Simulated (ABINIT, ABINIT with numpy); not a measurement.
Records of electronic-structure calculations.

```
! title: Zero-point renormalisation of the gap of K2Te by perturbation theory
! method: DFT LDA, scalar-relativistic, plane waves, PseudoDojo norm-conserving pseudopotentials
! program: ABINIT 10.8.3 and ABINIT with numpy post-processing
! settings of one run: cutoff 41 Ha, 4×4×4 k-mesh, fixed occupations
! cost: 12 runs, 33 min in all on 4 MPI ranks of Arm Neoverse V2, shared host (the runs of this entry)
! notes: The database entry behind the starting cell differs from later determinations by our own check (0.1 to 0.3 % short, probably kX units). The program’s warnings: For k-point number: 1,
. The last refinement of the mesh changed the shift by +13 meV, so the sum is not converged. Without the analytic Fröhlich term at the zone centre the densest mesh gives -112 meV against -172 meV with it. The difference is the size of the analytic term on this mesh. Thermal expansion and anharmonic terms are left out, and cutoffs and meshes are modest. Spin–orbit coupling is left out, which can shift and split bands of the heavier elements.
! Kohn–Sham gap: 2.15 eV
! zero-point shift of the gap, 2×2×2 wavevectors: -442 meV on the mass shell, -265 meV linearised
! zero-point shift of the gap, 4×4×4 wavevectors: -259 meV on the mass shell, -166 meV linearised
! zero-point shift of the gap, 6×6×6 wavevectors: -208 meV on the mass shell, -128 meV linearised
! zero-point shift of the gap, 8×8×8 wavevectors: -185 meV on the mass shell, -108 meV linearised
! zero-point shift of the gap, 12×12×12 wavevectors: -172 meV on the mass shell, -89 meV linearised
! shift at 300 K, densest mesh: -389 meV
CELL_PARAMETERS angstrom
-3.96205 0.00000 3.96205
0.00000 3.96205 3.96205
-3.96205 3.96205 0.00000
ATOMIC_POSITIONS crystal
K 0.75000 0.75000 0.75000
K 0.25000 0.25000 0.25000
Te 0.00000 0.00000 0.00000
```

[Launcher and loader lines and one remark on files are left out of these logs.]

[Logs are printed without paths, hosts, clocks, repeated set-up lines and the standing remarks that a program may print on its own settings, such as how far it seeks lower states.]

[Hosts, paths, dates, database ids (printed as entryN), source tags and the programs' standing remarks are cut or masked in the printed files.]
